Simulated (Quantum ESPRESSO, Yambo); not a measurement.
KCl (Sylvite), treated twice.

```
K Cl
1.0
     0.00000    3.14647    3.14647
     3.14647    0.00000    3.14647
     3.14647    3.14647    0.00000
K Cl
1 1
Direct
  0.00000 0.00000 0.00000
  0.50000 0.50000 0.50000
```

The cell and positions come from the Crystallography Open Database and are kept as given unless a step says otherwise.

The first (Yambo, G0W0 on PBE, norm-conserving files, 4×4×4 mesh, 307 bands, screening to 231.3 eV, Godby-Needs plasmon pole) moved the gap on the mesh from 5.19 eV to 8.19 eV.

**Question.** What gap does the second give (Yambo, one-shot COHSEX on PBE, norm-conserving files, 4×4×4 mesh, 307 bands, screening to 231.3 eV, static)?

10.18 eV, that is +1.99 eV from the first. The static limit lacks the factor Z and usually overshoots.

In the one-shot COHSEX run levels were corrected at 1 k point alone, so a gap called «on the mesh» is the least over those, and an edge elsewhere would be missed.

Measured cost of this study's runs, whether or not they are used above (PBE, KCl, 2 atoms, cutoff 66 Ry), all on 4 MPI ranks of Intel Xeon Platinum 8259CL at 2.50GHz (Skylake/Cascade Lake), shared host:

| program | run | k-mesh | bands | wall time |
| --- | --- | --- | --- | --- |
| Quantum ESPRESSO's pw.x | SCF | 6×6×6 | – | 6.7 s |
| Quantum ESPRESSO's pw.x | states at fixed density | 4×4×4 | 743 | 2.2 min |

Each time is that of one step. Some steps read the files of earlier runs, which need not all be listed here.

[Paths, hosts, dates, memory and timing lines, banners, echoed tables and standing remarks are left out of the program output.]

[Logs are printed without paths, hosts, clocks, repeated set-up lines and the standing remarks that a program may print on its own settings, such as how far it seeks lower states.]

[Runs of the session that timed out or met a known fault of the program may be left out.]

[Hosts, paths, dates, database ids (printed as entryN), source tags and the programs' standing remarks are cut or masked in the printed files.]

[This study's Quantum ESPRESSO runs used version 7.5.]
